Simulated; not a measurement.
## SiC (P6_3mc): Mg_Si, q = 0

Aim: the structure, spin and electronic states of Mg_Si in SiC (P6_3mc) with charge 0. The model is a cell of 108 host atoms with 1 Si taken out and 1 Mg put in.

Calculated with an electronic-structure code; plane-wave PAW DFT, r2SCAN; relaxation and single points of a defect supercell.

**1. Set-up**

The cell holds 108 atoms: 53 Si, 54 C and 1 Mg. Cell: a = 9.236 Å, b = 9.236 Å, c = 15.108 Å, α = 90.0°, β = 90.0°, γ = 120.0°. It derives from SiC (space group P6_3mc). Nearest the centre at fractional (0.667, 0.667, 0.500): Mg101 at 0.00 Å, C71 at 1.89 Å, C107 at 1.89 Å, C59 at 1.89 Å, C104 at 1.89 Å, Si77 at 3.08 Å, Si53 at 3.08 Å, Si5 at 3.08 Å.

The host's dielectric constants go in as inputs: (7.09, 7.09, 7.35) for the electrons alone, (10.43, 10.43, 10.95) with the ions, computed on the host (DFPT, PBEsol, on the r2SCAN cell), and a cell off the functional's own equilibrium shifts the ionic part.

The cell's shortest repeat is 9.2 Å.

**2. Geometry, r2SCAN**

Each atom starts 0.05 Å or so off its site in a random direction: a symmetric start keeps its symmetry, and would miss off-centre moves and Jahn–Teller distortions. Forces are taken at one point at (¼, ¼, ¼).

A first try with fixed occupations did not converge (125 cycles in all, 5.4 min). This run has a Fermi–Dirac width of 0.01 eV.

q0.relax_smeared/input.yaml reads:

```yaml
crystal:
  lattice:
    - [3.07866498, 0.0, 0.0]
    - [-1.53933249, 2.66620208, 0.0]
    - [0.0, 0.0, 15.1078644]
  atoms:
    - { symbol: Si, position: [0.33333333, 0.66666667, 0.8329854] }
    - { symbol: Si, position: [0.66666667, 0.33333333, 0.3329854] }
    - { symbol: Si, position: [0.66666667, 0.33333333, 0.66650102] }
    - { symbol: Si, position: [0.33333333, 0.66666667, 0.16650102] }
    - { symbol: Si, position: [0.0, 0.0, 0.49972248] }
    - { symbol: Si, position: [0.0, 0.0, 0.99972248] }
    - { symbol: C, position: [0.0, 0.0, 0.87436694] }
    - { symbol: C, position: [0.0, 0.0, 0.37436694] }
    - { symbol: C, position: [0.33333333, 0.66666667, 0.70799668] }
    - { symbol: C, position: [0.66666667, 0.33333333, 0.20799668] }
    - { symbol: C, position: [0.66666667, 0.33333333, 0.54152848] }
    - { symbol: C, position: [0.33333333, 0.66666667, 0.04152848] }
  supercell: [3, 3, 1]
  defects: [{ substitution: { at: 100, symbol: Mg } }]
basis:
  ecutwfc: 500
  xc_grid: 2
hamiltonian:
  xc: r2scan
  pseudopotentials: { kind: paw, paw: { folder: soft_1 } }
kpoints:
  mp_grid: { grid: [1, 1, 1], shift: [0.25, 0.25, 0.25] }
scf:
  occupations: { method: fermi_dirac, width: 0.01 }
  max_iter: 80
output:
  forces: true
  charged_corrections:
    epsilon: [7.09, 7.09, 7.35]
    static_epsilon: [10.43, 10.43, 10.95]
relax:
  f_tol: 0.02
  max_steps: 80
  random_displacement: { amplitude: 0.05, seed: 2740 }
checkpoint:
  write: "../q0.relax_smeared.run"
  compress: false
  write_wavefunctions: true
  write_every: 100000
```

On the command line:

```sh
dft run input.yaml --threads 4 --pin off --max-ram 15073MiB --backend cpu --events-out ev --progress --plain --runs-dir out
```

Numbers of over 12 decimals in the logs are rounded to 6 here.

What it wrote:

```text
[... repeated set-up lines and file paths are left out, and long positions are rounded to six places ...]
Engine: dft, x86_64-unknown-linux-gnu
Pseudopotentials: kind: paw
Pseudopotential: Si, paw, valence charge 4, recommended cutoff 500 eV (meta_gga), soft_1/Si.paw
Pseudopotential: C, paw, valence charge 4, recommended cutoff 500 eV (meta_gga), soft_1/C.paw
Pseudopotential: Mg, paw, valence charge 10, recommended cutoff 500 eV (meta_gga), soft_1/Mg.paw
Functional definition: r2SCAN
  parameter k0 = 0.174
  parameter k1 = 0.065
  parameter a1 = 4.9479
  exchange = r2scan_x(k0 = k0, k1 = k1, a1 = a1)
  correlation = r2scan_c
Crystal: 108 atoms, lattice volume = 1116.095 Å³
Basis set: ecut = 500 eV, 28399 PW (Γ), exchange–correlation on 144×144×240 points (8 copies of the dense FFT grid, shifted against one another)
Bands: 327, of which v1, the nominal top of the filled ones, is band 219 counted from 1 (218 counted from 0)
Symmetry: 1 space group operations
k-points: 1
Non-local potential: Si, projectors of the file, l = 0: 2, l = 1: 2, l = 2: 1
Non-local potential: C, projectors of the file, l = 0: 2, l = 1: 2, l = 2: 1
Non-local potential: Mg, projectors of the file, l = 0: 3, l = 1: 2, l = 2: 1
PAW form: soft (Blöchl's): semilocal exchange-correlation on the pseudo side does not see the compensation charge
PAW frozen core: Si, regenerated for the run's functional (the file was generated under x = pbe(κ = 0.804, μ = 0.219515), c = pbe(β = 0.066725))
PAW frozen core: C, regenerated for the run's functional (the file was generated under x = pbe(κ = 0.804, μ = 0.219515), c = pbe(β = 0.066725))
PAW frozen core: Mg, regenerated for the run's functional (the file was generated under x = pbe(κ = 0.804, μ = 0.219515), c = pbe(β = 0.066725))
PAW one-centre angular grid: Si, 302 points (default); XC on 160 Gauss nodes
PAW one-centre angular grid: C, 302 points (default); XC on 219 of its mesh's 2255 points in the sphere
PAW one-centre angular grid: Mg, 302 points (default); XC on 224 Gauss nodes
Initial density: superposition of atomic densities (chi_scale 0.1, normalization cell, long waves kept (reshape's long-wave potential 0.31 eV rms))
Initial wavefunctions: pseudopotential atomic-orbital guess
Functional: x = r2scan, c = r2scan; τ floored in thin density (d = 2e-4 eV/Å³)
SCF iter   1: F=—  HF=-49473.960198 eV  |F-HF|=—  |Δ(HF+E_count)|=         —  Δρ=1.32e-1  dr2=2.63e2  dr2_τ=2.74e1  ethr=3.10e-3  ⟨swp⟩=6.0  Hψ=1500  notcnv=0  defer=77
preconditioner: auto → Resta (q_TF=auto, 2.334 Å⁻¹)  ε∞=3.9  [insulator: Δε(μ)=0.164 eV  Ē_g=13.511 eV  σ=0.010 eV  W_gap=1.00  n_scr=244 (ndim 8)  ℏωp=23.0 eV  f_vac=0.000  D(μ)=0.11/eV (n_scr^D=0)  ε∞_Penn≈3.9]
SCF iter   2: F=—  HF=-49412.288387 eV  |F-HF|=—  |Δ(HF+E_count)|=    6.17e1  Δρ=5.08e-2  dr2=3.15e1  dr2_τ=3.15e0  ethr=3.10e-3  ⟨swp⟩=4.0  Hψ=827  notcnv=0  defer=102
SCF iter   3: F=—  HF=-49414.340271 eV  |F-HF|=—  |Δ(HF+E_count)|=    2.05e0  Δρ=2.76e-2  dr2=1.42e1  dr2_τ=6.61e-1  ethr=3.10e-3  ⟨swp⟩=3.0  Hψ=557  notcnv=0  defer=102
SCF iter   4: F=—  HF=-49413.807138 eV  |F-HF|=—  |Δ(HF+E_count)|=   5.33e-1  Δρ=1.59e-2  dr2=4.70e0  dr2_τ=2.72e-1  ethr=3.10e-3  ⟨swp⟩=3.0  Hψ=391  notcnv=0  defer=102
SCF iter   5: F=—  HF=-49413.446276 eV  |F-HF|=—  |Δ(HF+E_count)|=   3.61e-1  Δρ=6.01e-3  dr2=4.85e-1  dr2_τ=2.32e-2  ethr=1.07e-3  ⟨swp⟩=3.0  Hψ=394  notcnv=0  defer=102
SCF iter   6: F=—  HF=-49413.514613 eV  |F-HF|=—  |Δ(HF+E_count)|=   6.83e-2  Δρ=5.46e-3  dr2=6.42e-1  dr2_τ=2.98e-2  ethr=1.11e-4  ⟨swp⟩=4.0  Hψ=602  notcnv=0  defer=102
SCF iter   7: F=—  HF=-49413.479484 eV  |F-HF|=—  |Δ(HF+E_count)|=   3.51e-2  Δρ=5.33e-3  dr2=8.45e-1  dr2_τ=1.54e-2  ethr=1.11e-4  ⟨swp⟩=2.0  Hψ=246  notcnv=0  defer=102
SCF iter   8: F=—  HF=-49413.524283 eV  |F-HF|=—  |Δ(HF+E_count)|=   4.48e-2  Δρ=6.11e-3  dr2=1.09e0  dr2_τ=2.72e-2  ethr=1.11e-4  ⟨swp⟩=3.0  Hψ=233  notcnv=0  defer=102
SCF iter   9: F=—  HF=-49413.493811 eV  |F-HF|=—  |Δ(HF+E_count)|=   3.05e-2  Δρ=4.78e-3  dr2=6.78e-1  dr2_τ=2.91e-3  ethr=1.11e-4  ⟨swp⟩=1.0  Hψ=225  notcnv=0  defer=102
SCF iter  10: F=—  HF=-49413.469211 eV  |F-HF|=—  |Δ(HF+E_count)|=   2.46e-2  Δρ=2.18e-3  dr2=1.41e-1  dr2_τ=8.83e-4  ethr=1.11e-4  ⟨swp⟩=1.0  Hψ=225  notcnv=0  defer=102
SCF iter  11: F=—  HF=-49413.470045 eV  |F-HF|=—  |Δ(HF+E_count)|=   8.33e-4  Δρ=3.03e-3  dr2=2.67e-1  dr2_τ=5.49e-3  ethr=3.22e-5  ⟨swp⟩=3.0  Hψ=227  notcnv=0  defer=102
SCF iter  12: F=—  HF=-49413.465716 eV  |F-HF|=—  |Δ(HF+E_count)|=   4.33e-3  Δρ=1.83e-4  dr2=5.42e-4  dr2_τ=4.96e-4  ethr=3.22e-5  ⟨swp⟩=1.0  Hψ=225  notcnv=0  defer=102
SCF iter  13: F=—  HF=-49413.465448 eV  |F-HF|=—  |Δ(HF+E_count)|=   2.68e-4  Δρ=5.43e-4  dr2=8.47e-3  dr2_τ=1.43e-4  ethr=1.24e-7  ⟨swp⟩=2.0  Hψ=495  notcnv=0  defer=102
SCF iter  14: F=—  HF=-49413.465261 eV  |F-HF|=—  |Δ(HF+E_count)|=   1.87e-4  Δρ=1.65e-4  dr2=7.27e-4  dr2_τ=5.48e-5  ethr=1.24e-7  ⟨swp⟩=2.0  Hψ=387  notcnv=0  defer=102
SCF iter  15: F=—  HF=-49413.465252 eV  |F-HF|=—  |Δ(HF+E_count)|=   9.63e-6  Δρ=4.95e-5  dr2=5.61e-5  dr2_τ=6.27e-6  ethr=1.24e-7  ⟨swp⟩=1.0  Hψ=225  notcnv=0  defer=102
SCF iter  16: F=—  HF=-49413.465251 eV  |F-HF|=—  |Δ(HF+E_count)|=   2.15e-7  Δρ=5.43e-5  dr2=8.13e-5  dr2_τ=5.41e-7  ethr=1.28e-8  ⟨swp⟩=1.0  Hψ=225  notcnv=0  defer=102
SCF iter  17: F=-49413.465246 eV  HF=-49413.465249 eV  |F-HF|=3.47e-6  |Δ(HF+E_count)|=   2.00e-6  Δρ=1.26e-5  dr2=4.16e-6  dr2_τ=1.61e-8  ethr=2.28e-9  ⟨swp⟩=3.0  Hψ=776  notcnv=0
SCF 1 converged in 17 iterations: F = -49413.465246 eV  dr2 = 4.16e-6
  greatest PAW one-centre occupation: 1.000 electrons in one spin orbital (limit 2), on the Mg atom at site 100 (counted from 0), in its partial waves of l = 0
relax step   1: F+E_penalty+E_count = -49413.46524602 eV  Δ(F+E_penalty+E_count) = +0.000e0 eV  max|allowed force component| = 5.690e0 eV/Å  Δτ_max = 0.0000 Å  (17 SCF iters, dr2 threshold 1.00e-5 eV, accepted)
[... the SCF cycles and remarks between the steps are left out from here to the last step ...]
relax step   2: F+E_penalty+E_count = -49417.33345052 eV  Δ(F+E_penalty+E_count) = -3.868e0 eV  max|allowed force component| = 2.601e0 eV/Å  Δτ_max = 0.1168 Å  (12 SCF iters, dr2 threshold 1.00e-4 eV, accepted)
relax step   3: F+E_penalty+E_count = -49418.62839580 eV  Δ(F+E_penalty+E_count) = -1.295e0 eV  max|allowed force component| = 2.191e-1 eV/Å  Δτ_max = 0.1213 Å  (12 SCF iters, dr2 threshold 1.00e-4 eV, accepted)
relax step   4: F+E_penalty+E_count = -49418.64750203 eV  Δ(F+E_penalty+E_count) = -1.911e-2 eV  max|allowed force component| = 1.235e-1 eV/Å  Δτ_max = 0.0187 Å  (11 SCF iters, dr2 threshold 3.00e-6 eV, accepted)
relax step   5: F+E_penalty+E_count = -49418.65236663 eV  Δ(F+E_penalty+E_count) = -4.865e-3 eV  max|allowed force component| = 1.434e-1 eV/Å  Δτ_max = 0.0379 Å  (14 SCF iters, dr2 threshold 9.54e-7 eV, accepted)
relax step   6: F+E_penalty+E_count = -49418.65836746 eV  Δ(F+E_penalty+E_count) = -6.001e-3 eV  max|allowed force component| = 5.031e-2 eV/Å  Δτ_max = 0.0112 Å  (12 SCF iters, dr2 threshold 6.54e-6 eV, accepted)
SCF iter   1: F=—  HF=-49418.660189 eV  |F-HF|=—  |Δ(HF+E_count)|=         —  Δρ=7.10e-4  dr2=1.51e-2  dr2_τ=1.19e-3  ethr=1.37e-4  ⟨swp⟩=4.0  Hψ=539  notcnv=0  defer=102
SCF iter   2: F=—  HF=-49418.665072 eV  |F-HF|=—  |Δ(HF+E_count)|=   4.88e-3  Δρ=1.63e-3  dr2=1.01e-1  dr2_τ=2.72e-3  ethr=3.46e-6  ⟨swp⟩=2.0  Hψ=416  notcnv=0  defer=102
SCF iter   3: F=—  HF=-49418.659470 eV  |F-HF|=—  |Δ(HF+E_count)|=   5.60e-3  Δρ=2.13e-4  dr2=9.36e-4  dr2_τ=3.34e-5  ethr=3.46e-6  ⟨swp⟩=2.0  Hψ=394  notcnv=0  defer=102
SCF iter   4: F=—  HF=-49418.659645 eV  |F-HF|=—  |Δ(HF+E_count)|=   1.75e-4  Δρ=3.63e-4  dr2=3.48e-3  dr2_τ=1.32e-4  ethr=2.14e-7  ⟨swp⟩=2.0  Hψ=389  notcnv=0  defer=102
SCF iter   5: F=—  HF=-49418.659477 eV  |F-HF|=—  |Δ(HF+E_count)|=   1.68e-4  Δρ=1.31e-4  dr2=5.86e-4  dr2_τ=1.43e-5  ethr=2.14e-7  ⟨swp⟩=2.0  Hψ=389  notcnv=0  defer=102
SCF iter   6: F=—  HF=-49418.659450 eV  |F-HF|=—  |Δ(HF+E_count)|=   2.69e-5  Δρ=2.59e-5  dr2=2.05e-5  dr2_τ=2.81e-7  ethr=1.34e-7  ⟨swp⟩=1.0  Hψ=225  notcnv=0  defer=102
SCF iter   7: F=—  HF=-49418.659006 eV  |F-HF|=—  |Δ(HF+E_count)|=   4.44e-4  Δρ=3.87e-5  dr2=5.82e-5  dr2_τ=9.59e-7  ethr=4.67e-9  ⟨swp⟩=3.0  Hψ=404  notcnv=0  defer=102
SCF iter   8: F=—  HF=-49418.659005 eV  |F-HF|=—  |Δ(HF+E_count)|=   1.72e-6  Δρ=1.13e-5  dr2=4.43e-6  dr2_τ=1.01e-7  ethr=4.67e-9  ⟨swp⟩=2.0  Hψ=226  notcnv=0  defer=102
SCF iter   9: F=—  HF=-49418.659005 eV  |F-HF|=—  |Δ(HF+E_count)|=   1.23e-7  Δρ=3.26e-6  dr2=3.95e-7  dr2_τ=1.25e-9  ethr=1.01e-9  ⟨swp⟩=1.0  Hψ=225  notcnv=0  defer=102
SCF iter  10: F=-49418.659005 eV  HF=-49418.659005 eV  |F-HF|=2.29e-9  |Δ(HF+E_count)|=   1.52e-8  Δρ=4.59e-7  dr2=4.37e-9  dr2_τ=2.10e-10  ethr=2.28e-11  ⟨swp⟩=4.0  Hψ=914  notcnv=0
SCF 7 converged in 10 iterations: F = -49418.659005 eV  dr2 = 4.37e-9
relax step   7: F+E_penalty+E_count = -49418.65900454 eV  Δ(F+E_penalty+E_count) = -6.371e-4 eV  max|allowed force component| = 1.959e-2 eV/Å  Δτ_max = 0.0045 Å  (10 SCF iters, accepted)
NSCF: frozen V_eff on 1 k-points
the band table was solved once a step of the walk had ended and its energy, with any forces and stress, was formed, with the checks that follow a solve (1590 applications of the Hamiltonian). They found nothing against the state; [...]
iter 1 solved again at ethr=1.00e-12 eV; its pass at ethr=3.10e-3 eV (dr2=4.27e-9 eV) is discarded
SCF iter   1: F=—  HF=-49418.659005 eV  |F-HF|=—  |Δ(HF+E_count)|=         —  Δρ=4.61e-7  dr2=4.41e-9  dr2_τ=2.11e-10  ethr=1.00e-12  ⟨swp⟩=3.0  Hψ=1224  notcnv=0
SCF iter   2: F=-49418.659005 eV  HF=-49418.659005 eV  |F-HF|=9.52e-9  |Δ(HF+E_count)|=  3.93e-10  Δρ=5.94e-7  dr2=1.14e-8  dr2_τ=2.44e-10  ethr=1.00e-12  ⟨swp⟩=3.0  Hψ=585  notcnv=0
SCF 8 converged in 2 iterations: F = -49418.659005 eV  dr2 = 1.14e-8
NSCF: frozen V_eff on 1 k-points
the band table was solved once a step of the walk had ended and its energy, with any forces and stress, was formed, with the checks that follow a solve (1066 applications of the Hamiltonian). They found nothing against the state; [...]
SCF converged after 2 iterations
Free energy (F): -49418.659005 eV
Harris-Foulkes:  -49418.659005 eV  (|F-HF|=9.52e-9)
Internal energy: -49418.652290 eV  (E = F + TS)
E sigma→0 (E₀):  -49418.655647 eV
Entropy (-TS):   -0.006715 eV (-0.062 meV/atom)
Fermi energy:    9.496689 eV
--- Per-component energies (eV) ---
  E_band       = 1032.117125
  E_kinetic    = 7242.341541
  E_local      = -6971.199909  (includes V_loc(G=0)·N_el)
  E_nonlocal   = 2557.746131
  E_hartree    = 2407.464637
  E_xc         = -5451.538429
  E_vxc        = -6349.133369  (∫ρ·V_xc dr)
  E_paw        = -33259.594609  (= ΣΔE_a)
  E_vpaw       = -558.973678  (= ΣTr[D̂ρ^β])
  E_aug_tail   = 0.000765  (compensation charges beyond the density's cutoff)
  E_vtau       = 296.406611  (kinetic-family band-sum trace: ∫τ·v_τ [+ j·A + Jᵃ·Aᵃ] dr)
  E_ewald      = -15938.457465
  E_core_change = -5.414952  (= ΣΔE_core)
  E_smearing   = -0.006715  (= −TS)
  E_closure    = -0.000000  (closes the sum)
  Σ components = -49418.659005   (vs F -49418.659005, Δ=0.00e0)
--- Forces (eV/Å), atoms counted from 1 ---
  atom   1  Si    -0.00082666    -0.00010763     0.00043732
  atom   2  Si    -0.00123400    -0.00023515     0.00208097
  [... 2 atoms left out ...]
  atom   5  Si    -0.00055873     0.00160575     0.00804976
  [... 47 atoms left out ...]
  atom  53  Si    -0.00161155    -0.00069293     0.00646487
  [... 5 atoms left out ...]
  atom  59  C     -0.00279368     0.00235571    -0.00997968
  [... 5 atoms left out ...]
  atom  65  Si     0.00045619    -0.00049911     0.00660971
  [... 5 atoms left out ...]
  atom  71  C      0.00230525    -0.00200013    -0.00724891
  [... 5 atoms left out ...]
  atom  77  Si    -0.00028787     0.00124645     0.00605442
  [... 11 atoms left out ...]
  atom  89  Si    -0.00484182    -0.00242157     0.00639131
  [... 11 atoms left out ...]
  atom 101  Mg     0.01000875     0.00112545     0.01025681
  [... 2 atoms left out ...]
  atom 104  C     -0.00731685     0.00172644    -0.01821120
  [... 2 atoms left out ...]
  atom 107  C     -0.00942462    -0.00329737    -0.00912453
  [... 1 atom left out ...]
  max |Σ_I F_I| component: 4.43e-2 eV/Å
--- Band table (eV) ---
  k-point 0: bands = ["-66.7676", "-31.9195", "-31.8875", "-31.8493", [... 319 left out ...] "18.1070", "18.1476", "18.1889", "18.1990"]
--- Relaxed structure (7 steps of the walk, 7 accepted, 0 SCFs on fresh bases) ---
  F+E_penalty+E_count = -49418.65900454 eV   max|allowed force component| = 1.959e-2 eV/Å
  atoms:
    - { symbol: Si, position: [0.111504, 0.220772, 0.832846] }
    - { symbol: Si, position: [0.221497, 0.111269, 0.332630] }
    [... 2 atoms left out ...]
    - { symbol: Si, position: [0.001064, -0.001496, 0.499767] }
    [... 47 atoms left out ...]
    - { symbol: Si, position: [0.334424, 0.331653, 0.499906] }
    [... 5 atoms left out ...]
    - { symbol: C, position: [0.545319, 0.422972, 0.546595] }
    [... 5 atoms left out ...]
    - { symbol: Si, position: [0.329465, 0.663822, 0.497638] }
    [... 5 atoms left out ...]
    - { symbol: C, position: [0.539257, 0.792955, 0.546358] }
    [... 5 atoms left out ...]
    - { symbol: Si, position: [0.668209, 0.002913, 0.497726] }
    [... 11 atoms left out ...]
    - { symbol: Si, position: [0.667078, 0.334874, 0.499323] }
    [... 11 atoms left out ...]
    - { symbol: Mg, position: [0.666625, 0.665883, 0.498387] }
    [... 2 atoms left out ...]
    - { symbol: C, position: [0.664771, 0.668383, 0.362170] }
    [... 2 atoms left out ...]
    - { symbol: C, position: [0.910701, 0.787650, 0.546780] }
    [... 1 atom left out ...]
```

Elapsed: 6 min, on 4 threads of Intel Xeon Platinum 8259CL at 2.50GHz (Skylake/Cascade Lake), shared host; peak memory 3.1 GiB.

Relaxation path:

```
step  energy less that of the first step (eV)  largest force component (eV/Å)
   1                                   0.0000                          5.6903
   2                                  -3.8682                          2.6009
   3                                  -5.1632                          0.2191
   4                                  -5.1823                          0.1235
   5                                  -5.1871                          0.1434
   6                                  -5.1931                          0.0503
   7                                  -5.1938                          0.0196
```

The atoms that moved most (Å, from the sites as typed, ahead of the random displacement, the mean shift of all atoms taken out):

| atom | dx | dy | dz | length |
| --- | --- | --- | --- | --- |
| C71 | -0.221 | 0.127 | 0.075 | 0.266 |
| C107 | 0.155 | 0.084 | 0.081 | 0.194 |
| C104 | -0.026 | 0.019 | -0.182 | 0.185 |
| C59 | 0.004 | -0.166 | 0.079 | 0.184 |
| C33 | 0.021 | 0.003 | 0.038 | 0.044 |
| C70 | -0.025 | 0.014 | -0.033 | 0.044 |
| C45 | 0.008 | -0.019 | 0.037 | 0.042 |
| Si65 | -0.023 | -0.017 | -0.030 | 0.041 |

The largest force component ends at 0.0196 eV/Å, within the tolerance of 0.02 eV/Å. The energy fell by 5.19 eV, counted from the randomly displaced start.

Neighbours of Mg101 at the end:

```csv
atom,distance (Å)
C104,2.058
C59,2.075
C107,2.085
C71,2.160
Si89,3.059
Si29,3.060
Si50,3.074
Si98,3.076
Si53,3.078
Si5,3.081
Si62,3.103
Si65,3.105
Si77,3.106
Si51,3.120
Si99,3.122
Si63,3.126
```

[end of part 1 of 2]

[Logs are printed without paths, hosts, clocks, repeated set-up lines and the standing remarks that a program may print on its own settings, such as how far it seeks lower states.]

[Hosts, paths, dates, database ids (printed as entryN), source tags and the programs' standing remarks are cut or masked in the printed files.]

[A defect's name tells the site on which it was built; relaxed atoms can leave that site.]

[For some hosts the program warned that the k-mesh of the response run may be too coarse for force constants and the static dielectric constant; such warnings are not shown here.]
